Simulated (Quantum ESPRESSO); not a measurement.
# CaF2 (Fluorite): phonons by level of theory, part 3 of 5

How much do the vibrations of CaF2 (Fluorite) move from one level of theory to another?

Quantum ESPRESSO 7.5; DFT LDA, scalar-relativistic, plane waves, PseudoDojo norm-conserving pseudopotentials.

So far, mean static dielectric tensor (ions relaxed, fixed cell): step 6 (zone-centre analysis) 7.25.

**8. Relaxation, PBE, PseudoDojo NC**

Each level has its own equilibrium cell, and frequencies belong to that cell.

The potential files change with the level, under the same file names as before.

This step: DFT PBE, scalar-relativistic, plane waves, PseudoDojo norm-conserving pseudopotentials (Quantum ESPRESSO 7.5).

The input, relax.in:

```
 &control
    calculation='vc-relax',
    prefix='x',
    outdir='./tmp',
    pseudo_dir='./pseudo',
    tprnfor=.true.,
    tstress=.true.,
    forc_conv_thr=2.0d-05,
    etot_conv_thr=1.0d-07,
    nstep=40,
 /
 &system
    ibrav=0,
    nat=3,
    ntyp=2,
    ecutwfc=101,
    occupations='fixed',
    nbnd=14,
 /
 &electrons
    conv_thr=1.0d-11,
    mixing_beta=0.7,
    electron_maxstep=100,
 /
 &ions
 /
 &cell
    press_conv_thr=0.2,
 /
ATOMIC_SPECIES
 Ca     40.0780  Ca.upf
 F      18.9984  F.upf
CELL_PARAMETERS angstrom
     0.000000000    2.660210951    2.660210951
     2.660210951    0.000000000    2.660210951
     2.660210951    2.660210951    0.000000000
ATOMIC_POSITIONS crystal
 Ca     0.000000000   0.000000000   0.000000000
 F      0.250000000   0.250000000   0.250000000
 F      0.750000000   0.750000000   0.750000000
K_POINTS automatic
 6 6 6 0 0 0
```

Run with:

```sh
$ OMP_NUM_THREADS=1 mpirun -n 4 pw.x -nk 4 -in relax.in > relax.out
```

The program printed:

```text
[banners, grids, parts of the stress and lines that vanish by symmetry left out]
[banner, memory and clock lines left out]
Program PWSCF v.7.5

[...]
kinetic-energy cutoff     =     101.0000  Ry
     charge density cutoff     =     404.0000  Ry
     scf convergence threshold =      1.0E-11
[...]
energy convergence thresh.=      1.0E-07
     force convergence thresh. =      2.0E-05
     press convergence thresh. =      2.0E-01
     Exchange-correlation= PBE
                           (   1   4   3   4   0   0   0)
[...]
48 Sym. Ops., with inversion, found
[...]
number of k points=    16
[...]
End of self-consistent calculation
[...]
highest occupied, lowest unoccupied level (ev):     4.1964   12.0172
!    total energy              =    -176.56310436 Ry
[...]
convergence has been achieved in  12 iterations
[...]
press convergence thresh. =      2.0E-01
     Exchange-correlation= PBE
                           (   1   4   3   4   0   0   0)
[...]
48 Sym. Ops., with inversion, found
[...]
number of k points=    16
[...]
c_bands:  1 eigenvalues not converged
     c_bands:  1 eigenvalues not converged
     c_bands:  1 eigenvalues not converged
[...]
End of self-consistent calculation
[...]
highest occupied, lowest unoccupied level (ev):     3.1787   10.3736
!    total energy              =    -176.57150014 Ry
[...]
convergence has been achieved in  14 iterations
[...]
atom    1 type  1   force =     0.00000000    0.00000000    0.00000000
     atom    2 type  2   force =    -0.00000000   -0.00000000    0.00000000
     atom    3 type  2   force =     0.00000000   -0.00000000   -0.00000000
     Total force =     0.000000     Total SCF correction =     0.000000
[...]
total   stress  (Ry/bohr**3)                   (kbar)     P=        0.03
[...]
XML data file, charge density, pseudopotentials, collected wavefunctions
```

It took 38 s on 4 MPI ranks of Arm Neoverse V1, shared host.

The steps of the relaxation:

```
step  energy less that of the first step (eV)  largest force (eV/Å)  pressure (GPa)  volume (Å³)
   1                                   0.0000                0.0000            9.95        37.65
   2                                  -0.0861                0.0000            4.49        39.59
   3                                  -0.1133                0.0000            0.64        41.35
   4                                  -0.1139                0.0000            0.05        41.65
   5                                  -0.1139                0.0000            0.00        41.68
   6                                  -0.1139                0.0000            0.00        41.68
   7                                  -0.1142                0.0000            0.00        41.68
```

```
conventional cell, symmetrised  before  after   change
                         a (Å)   5.320  5.504   +3.4 %
                         b (Å)   5.320  5.504   +3.4 %
                         c (Å)   5.320  5.504   +3.4 %
              volume (Å³/atom)   12.55  13.89  +10.7 %
```

Final coordinates:

```cif
data_structure
_symmetry_space_group_name_H-M 'P 1'
_symmetry_Int_Tables_number 1
_cell_length_a 3.8917
_cell_length_b 3.8917
_cell_length_c 3.8917
_cell_angle_alpha 60.000
_cell_angle_beta 60.000
_cell_angle_gamma 60.000
_cell_volume 41.68
loop_
_atom_site_label
_atom_site_type_symbol
_atom_site_fract_x
_atom_site_fract_y
_atom_site_fract_z
_atom_site_occupancy
Ca1 Ca 0.00000 0.00000 0.00000 1
F2 F 0.25000 0.25000 0.25000 1
F3 F 0.75000 0.75000 0.75000 1
```

Read from the output:

- volume per atom: 13.89 Å³
- pressure: 0.003000 GPa
- gap on the k-mesh: 7.195 eV

The volume changes by +10.7 % from the cell with which this run began.

**9. Ground state, PBE, PseudoDojo NC**

The input, scf.in:

```
 &control
    calculation='scf',
    prefix='x',
    outdir='./tmp',
    pseudo_dir='./pseudo',
    tprnfor=.true.,
    tstress=.true.,
 /
 &system
    ibrav=0,
    nat=3,
    ntyp=2,
    ecutwfc=84.0,
    occupations='fixed',
    nbnd=14,
 /
 &electrons
    conv_thr=1.0d-12,
    mixing_beta=0.7,
    electron_maxstep=100,
 /
ATOMIC_SPECIES
 Ca     40.0780  Ca.upf
 F      18.9984  F.upf
CELL_PARAMETERS angstrom
     0.000000000    2.751870766    2.751870766
     2.751870766    0.000000000    2.751870766
     2.751870766    2.751870766    0.000000000
ATOMIC_POSITIONS crystal
 Ca     0.000000000   0.000000000   0.000000000
 F      0.250000000   0.250000000   0.250000000
 F      0.750000000   0.750000000   0.750000000
K_POINTS automatic
 6 6 6 0 0 0
```

Run with:

```sh
$ OMP_NUM_THREADS=1 mpirun -n 4 pw.x -nk 4 -in scf.in > scf.out
```

The program printed:

```text
[banners, grids, parts of the stress and lines that vanish by symmetry left out]
[banner, memory and clock lines left out]
Program PWSCF v.7.5

[...]
kinetic-energy cutoff     =      84.0000  Ry
     charge density cutoff     =     336.0000  Ry
     scf convergence threshold =      1.0E-12
[...]
Exchange-correlation= PBE
                           (   1   4   3   4   0   0   0)
[...]
48 Sym. Ops., with inversion, found
[...]
number of k points=    16
[...]
End of self-consistent calculation
[...]
highest occupied, lowest unoccupied level (ev):     3.1787   10.3736
!    total energy              =    -176.57145471 Ry
[...]
convergence has been achieved in  12 iterations
[...]
atom    1 type  1   force =     0.00000000   -0.00000000    0.00000000
     atom    2 type  2   force =    -0.00000000    0.00000000   -0.00000000
     atom    3 type  2   force =     0.00000000   -0.00000000    0.00000000
     Total force =     0.000000     Total SCF correction =     0.000000
[...]
total   stress  (Ry/bohr**3)                   (kbar)     P=        0.01
[...]
XML data file, charge density, pseudopotentials, collected wavefunctions
```

It took 7.2 s on 4 MPI ranks; 28 s of CPU time.

Numbers from this step:

```
pressure : 0.001 GPa
```

**10. Zone-centre response, PBE, PseudoDojo NC**

It starts from a fresh copy of the ground state of step 9.

The input, ph.in:

```
phonons
 &inputph
    prefix='x',
    outdir='./tmp',
    fildyn='g.dyn',
    tr2_ph=1.0d-18,
    epsil=.true.,
 /
0.000000000000 0.000000000000 0.000000000000
```

Run with:

```sh
$ OMP_NUM_THREADS=1 mpirun -n 4 ph.x -nk 4 -in ph.in > ph.out
```

The program printed:

```text
[banners, grids, parts of the stress and lines that vanish by symmetry left out]
[banner, memory and clock lines left out]
Program PHONON v.7.5

[...]
Exchange-correlation= PBE
                           (   1   4   3   4   0   0   0)
[...]
kinetic-energy cut-off    =      84.0000  Ry
     charge density cut-off    =     336.0000  Ry
     convergence threshold     =      1.0E-18
[...]
Exchange-correlation= PBE
                           (   1   4   3   4   0   0   0)
[...]
q = (   0.0000000   0.0000000   0.0000000 )
     49 Sym.Ops. (with q -> -q+G )
     G cutoff =  460.3237  (  29363 G-vectors)     FFT grid: ( 45, 45, 45)
     number of k points=    16
[...]
Mode symmetry, O_h (m-3m)  point group:
[...]
Dielectric constant
[...]
End of electric fields calculation
          Dielectric constant in cartesian axis
          (       2.257254538      -0.000000000      -0.000000000 )
[...]
Effective charges Sum: Mean:        0.00087
[...]
Effective charges (d Force / dE) in cartesian axis with asr applied:
           atom    1  Ca    Mean Z*:        2.36492
[...]
atom    2  F     Mean Z*:       -1.18246
[...]
atom    3  F     Mean Z*:       -1.18246
[...]
q = (    0.000000000   0.000000000   0.000000000 )
[...]
freq (    1) =       0.149446 [THz] =       4.984975 [cm-1]
     freq (    2) =       0.149446 [THz] =       4.984975 [cm-1]
     freq (    3) =       0.149446 [THz] =       4.984975 [cm-1]
     freq (    4) =       6.877236 [THz] =     229.399892 [cm-1]
     freq (    5) =       6.877236 [THz] =     229.399892 [cm-1]
     freq (    6) =       6.877236 [THz] =     229.399892 [cm-1]
     freq (    7) =       9.190346 [THz] =     306.556954 [cm-1]
     freq (    8) =       9.190346 [THz] =     306.556954 [cm-1]
     freq (    9) =       9.190346 [THz] =     306.556954 [cm-1]
[...]
Mode symmetry, O_h (m-3m)  point group:
     freq (   1-   3) =          5.0  [cm-1]   --> T_1u G_15  G_4- I
     freq (   4-   6) =        229.4  [cm-1]   --> T_1u G_15  G_4- I
     freq (   7-   9) =        306.6  [cm-1]   --> T_2g G_25' G_5+ R
```

Elapsed: 2.5 min, on 4 MPI ranks.

Read from the output:

* largest acoustic frequency at the zone centre before the sum rule: 4.98 cm⁻¹
* highest optical zone-centre mode (no LO-TO term): 306.6 cm⁻¹
* lowest optical zone-centre mode: 229.4 cm⁻¹
* mean high-frequency dielectric constant: 2.257
* largest Born charge in size (third of the trace): 2.365 e

Born charge (rows field, columns displacement), before the sum rule (e), principal values of the symmetric part by kind of site:

```
atom  atoms with these values    low  middle   high   mean
 Ca1                        1   2.37    2.37   2.37   2.37
  F2                        2  -1.18   -1.18  -1.18  -1.18
```

In full for Ca1:

```
2.37 0.00 0.00
0.00 2.37 0.00
0.00 0.00 2.37
```

The acoustic modes at Γ come out as far as 5.0 cm⁻¹ from zero, where they should vanish, a small numerical error; the Born charges miss their sum rule by 8.7e-4 e, which is good.

**11. Zone-centre analysis, PBE, PseudoDojo NC**

The input, dynmat.in:

```
 &input
    fildyn='g.dyn',
    asr='simple',
    fileig='dynmat.eig',
    lperm=.true.,
 /
```

Run with:

```sh
$ dynmat.x -in dynmat.in > dynmat.out
```

The program printed:

```text
[banners, grids, parts of the stress and lines that vanish by symmetry left out]
[banner, memory and clock lines left out]
Program DYNMAT v.7.5

     Reading Dynamical Matrix from file g.dyn
     ...Force constants read
     ...epsilon and Z* read
     A direction for q was not specified:TO-LO splitting will be absent

     Polarizability (A^3 units)
     multiply by 0.704680 for Clausius-Mossotti correction
         4.169917   -0.000000   -0.000000
        -0.000000    4.169917   -0.000000
[...]
IR activities are in (D/A)^2/amu units

# mode   [cm-1]    [THz]      IR
    1     -0.00   -0.0000    0.0000
    2     -0.00   -0.0000    0.0000
[...]
8    306.52    9.1893    0.0000
    9    306.52    9.1893    0.0000

Electronic dielectric permittivity tensor (relative, adimensional)
[...]
... with zone-center polar mode contributions
[...]
-0.000000    8.693277    0.000000
        -0.000000    0.000000    8.693277

[end of the log left out, with the tail of the file of modes that dynmat.x writes under the same name]
```

Wall time 0.44 s (1 thread).

Read from the output:

```
highest optical zone-centre mode (no LO-TO term) : 306.5 cm⁻¹
lowest optical zone-centre mode                  : 229.3 cm⁻¹
mean static dielectric constant                  : 8.693
```

Unit eigenvectors of the mass-weighted matrix after the sum rule; no LO-TO term. Modes at Γ, with each element's share of the kinetic energy:

```
mode  frequency (cm⁻¹)  symmetry  Ca %  F %
   1               0.0  acoustic    51   49
   2               0.0  acoustic    51   49
   3               0.0  acoustic    51   49
   4             229.4       T1u    49   51
   5             229.4       T1u    49   51
   6             229.4       T1u    49   51
   7             306.5       T2g     0  100
   8             306.5       T2g     0  100
   9             306.5       T2g     0  100
```

Displacements in mode 5 (229.4 cm⁻¹), the largest set to 1:
```
Ca1  0.27  0.00  0.95
F2  -0.28  0.00 -1.00
F3  -0.28  0.00 -1.00
```

Displacements in mode 9 (306.5 cm⁻¹), the largest set to 1:
```
Ca1  0.00  0.00  0.00
F2   0.16  0.15  1.00
F3  -0.16 -0.15 -1.00
```

With PBE and PseudoDojo NC the highest optical mode lies at 307 cm⁻¹, -9.7 % from the first level, in a cell 10.7 % larger.

**12. Check by a frozen phonon, PBE, PseudoDojo NC**

The atoms are moved along one mode, by 0.015 Å at most in any Cartesian component, and the restoring forces give its frequency without the response code: a check of the response kernel of this functional.

The input, frozen.in:

```
 &control
    calculation='scf',
    prefix='x',
    outdir='./tmp',
    pseudo_dir='./pseudo',
    tprnfor=.true.,
 /
 &system
    ibrav=0,
    nat=3,
    ntyp=2,
    ecutwfc=84.0,
    occupations='fixed',
    nbnd=14,
 /
 &electrons
    conv_thr=1.0d-11,
    mixing_beta=0.7,
    electron_maxstep=100,
 /
ATOMIC_SPECIES
 Ca     40.0780  Ca.upf
 F      18.9984  F.upf
CELL_PARAMETERS angstrom
     0.000000000    2.751870766    2.751870766
     2.751870766    0.000000000    2.751870766
     2.751870766    2.751870766    0.000000000
ATOMIC_POSITIONS crystal
 Ca     0.000000000   0.000000000   0.000000000
 F      0.252697045   0.252753792   0.248095044
 F      0.747302955   0.747246208   0.751904956
K_POINTS automatic
 6 6 6 0 0 0
```

Run with:

```sh
$ OMP_NUM_THREADS=1 mpirun -n 4 pw.x -nk 4 -in frozen.in > frozen.out
```

The program printed:

```text
[banner, memory and clock lines left out]
Program PWSCF v.7.5

     Message from routine setup:
     using ibrav=0 with symmetry is DISCOURAGED, use correct ibrav instead

     G-vector sticks info

     bravais-lattice index     =            0
     lattice parameter (alat)  =       7.3543  a.u.
     unit-cell volume          =     281.2618 (a.u.)^3
     number of atoms/cell      =            3
     number of atomic types    =            2
     number of electrons       =        24.00
     number of Kohn-Sham states=           14
     kinetic-energy cutoff     =      84.0000  Ry
     charge density cutoff     =     336.0000  Ry
     scf convergence threshold =      1.0E-11
     mixing beta               =       0.7000
     number of iterations used =            8  plain     mixing
     Exchange-correlation= PBE
                           (   1   4   3   4   0   0   0)

     celldm(1)=   7.354309  celldm(2)=   0.000000  celldm(3)=   0.000000
     celldm(4)=   0.000000  celldm(5)=   0.000000  celldm(6)=   0.000000

     crystal axes: (cart. coord. in units of alat)
               a(1) = (   0.000000   0.707107   0.707107 )
               a(2) = (   0.707107   0.000000   0.707107 )
               a(3) = (   0.707107   0.707107   0.000000 )

     reciprocal axes: (cart. coord. in units 2 pi/alat)
               b(1) = ( -0.707107  0.707107  0.707107 )
               b(2) = (  0.707107 -0.707107  0.707107 )
               b(3) = (  0.707107  0.707107 -0.707107 )

     PseudoPot. # 1 for Ca read from file:
     ./pseudo/Ca.upf
     Pseudo is Norm-conserving + core correction, Zval = 10.0
     Using radial grid of 1766 points,  6 beta functions with:
                l(1) =   0
                l(2) =   0
                l(3) =   1
                l(4) =   1
                l(5) =   2
                l(6) =   2

     PseudoPot. # 2 for F  read from file:
     ./pseudo/F.upf
     Pseudo is Norm-conserving + core correction, Zval =  7.0
     Using radial grid of  832 points,  5 beta functions with:
                l(1) =   0
                l(2) =   0
                l(3) =   1
                l(4) =   1
                l(5) =   2

     atomic species   valence    mass     pseudopotential
     Ca               10.00    40.07800     Ca( 1.00)
     F                 7.00    18.99840     F ( 1.00)

      2 Sym. Ops., with inversion, found

   Cartesian axes

     site n.     atom                  positions (alat units)
         1        Ca     tau(   1) = (   0.0000000   0.0000000   0.0000000  )
         2        F      tau(   2) = (   0.3541536   0.3541135   0.3574077  )
         3        F      tau(   3) = (   1.0600600   1.0601001   1.0568058  )

     number of k points=   112

     Number of k-points >= 100: set verbosity='high' to print them.

     Dense  grid:    29363 G-vectors     FFT dimensions: (  45,  45,  45)

     Initial potential from superposition of free atoms

     starting charge      23.9951, renormalised to      24.0000
     Starting wfcs are   13 randomized atomic wfcs +    1 random wfcs

     per-process dynamical memory:    47.4 Mb

     Self-consistent Calculation

     iteration #  1     ecut=    84.00 Ry     beta= 0.70
     Davidson diagonalization with overlap
     ethr =  1.00E-02,  avg # of iterations =  6.6

     total energy              =    -176.40231435 Ry
     estimated scf accuracy    <       0.34812399 Ry

     iteration #  2     ecut=    84.00 Ry     beta= 0.70
     Davidson diagonalization with overlap
     ethr =  1.45E-03,  avg # of iterations =  4.1

     total energy              =    -176.50493446 Ry
     estimated scf accuracy    <       0.31640913 Ry

     iteration #  3     ecut=    84.00 Ry     beta= 0.70
     Davidson diagonalization with overlap
     ethr =  1.32E-03,  avg # of iterations =  2.0

     total energy              =    -176.56792971 Ry
     estimated scf accuracy    <       0.00212279 Ry

     iteration #  4     ecut=    84.00 Ry     beta= 0.70
     Davidson diagonalization with overlap
     c_bands:  1 eigenvalues not converged
     ethr =  8.84E-06,  avg # of iterations = 11.0

     total energy              =    -176.57156061 Ry
     estimated scf accuracy    <       0.00343162 Ry

     iteration #  5     ecut=    84.00 Ry     beta= 0.70
     Davidson diagonalization with overlap
     ethr =  8.84E-06,  avg # of iterations =  1.8

     total energy              =    -176.57114951 Ry
     estimated scf accuracy    <       0.00124209 Ry

     iteration #  6     ecut=    84.00 Ry     beta= 0.70
     Davidson diagonalization with overlap
     ethr =  5.18E-06,  avg # of iterations =  3.4

     total energy              =    -176.57130804 Ry
     estimated scf accuracy    <       0.00007280 Ry

     iteration #  7     ecut=    84.00 Ry     beta= 0.70
     Davidson diagonalization with overlap
     c_bands:  2 eigenvalues not converged
     c_bands:  1 eigenvalues not converged
     ethr =  3.03E-07,  avg # of iterations =  6.2

     total energy              =    -176.57134083 Ry
     estimated scf accuracy    <       0.00000039 Ry

     iteration #  8     ecut=    84.00 Ry     beta= 0.70
     Davidson diagonalization with overlap
     c_bands:  2 eigenvalues not converged
     ethr =  1.63E-09,  avg # of iterations =  5.7

     total energy              =    -176.57134117 Ry
     estimated scf accuracy    <       0.00000062 Ry

     iteration #  9     ecut=    84.00 Ry     beta= 0.70
     Davidson diagonalization with overlap
     ethr =  1.63E-09,  avg # of iterations =  2.4

     total energy              =    -176.57134129 Ry
     estimated scf accuracy    <          1.7E-09 Ry

     iteration # 10     ecut=    84.00 Ry     beta= 0.70
     Davidson diagonalization with overlap
     ethr =  7.13E-12,  avg # of iterations =  5.9

     total energy              =    -176.57134130 Ry
     estimated scf accuracy    <          8.5E-10 Ry

     iteration # 11     ecut=    84.00 Ry     beta= 0.70
     Davidson diagonalization with overlap
     ethr =  3.53E-12,  avg # of iterations =  2.0

     End of self-consistent calculation

     Number of k-points >= 100: set verbosity='high' to print the bands.

     highest occupied, lowest unoccupied level (ev):     3.1802   10.3723

!    total energy              =    -176.57134130 Ry
     estimated scf accuracy    <          2.4E-13 Ry

     The total energy is the sum of the following terms:
     one-electron contribution =     -65.79020657 Ry
     hartree contribution      =      45.41096462 Ry
     xc contribution           =     -37.05482132 Ry
     ewald contribution        =    -119.13727802 Ry

     convergence has been achieved in  11 iterations

     Forces acting on atoms (cartesian axes, Ry/au):

     atom    1 type  1   force =     0.00000000    0.00000000    0.00000000
     atom    2 type  2   force =    -0.00058162   -0.00054070   -0.00383158
     atom    3 type  2   force =     0.00058162    0.00054070    0.00383158

     Total force =     0.005534     Total SCF correction =     0.000000

     XML data file, charge density, pseudopotentials, collected wavefunctions
```

The job ended after 38 s (4 MPI ranks).

Read from the output:

* gap on the k-mesh: 7.192 eV
* frequency from the forces: 306.4 cm⁻¹
* frequency from linear response: 306.5 cm⁻¹

The forces give 306.4 cm⁻¹ against 306.5 cm⁻¹ from linear response after the sum rule.

(Continued in part 4 of 5.)

[Host names and launcher messages were left out of these logs when they were recorded.]

[Logs are printed without paths, hosts, clocks, repeated set-up lines and the standing remarks that a program may print on its own settings, such as how far it seeks lower states.]

[Hosts, paths, dates, database ids (printed as entryN), source tags and the programs' standing remarks are cut or masked in the printed files.]
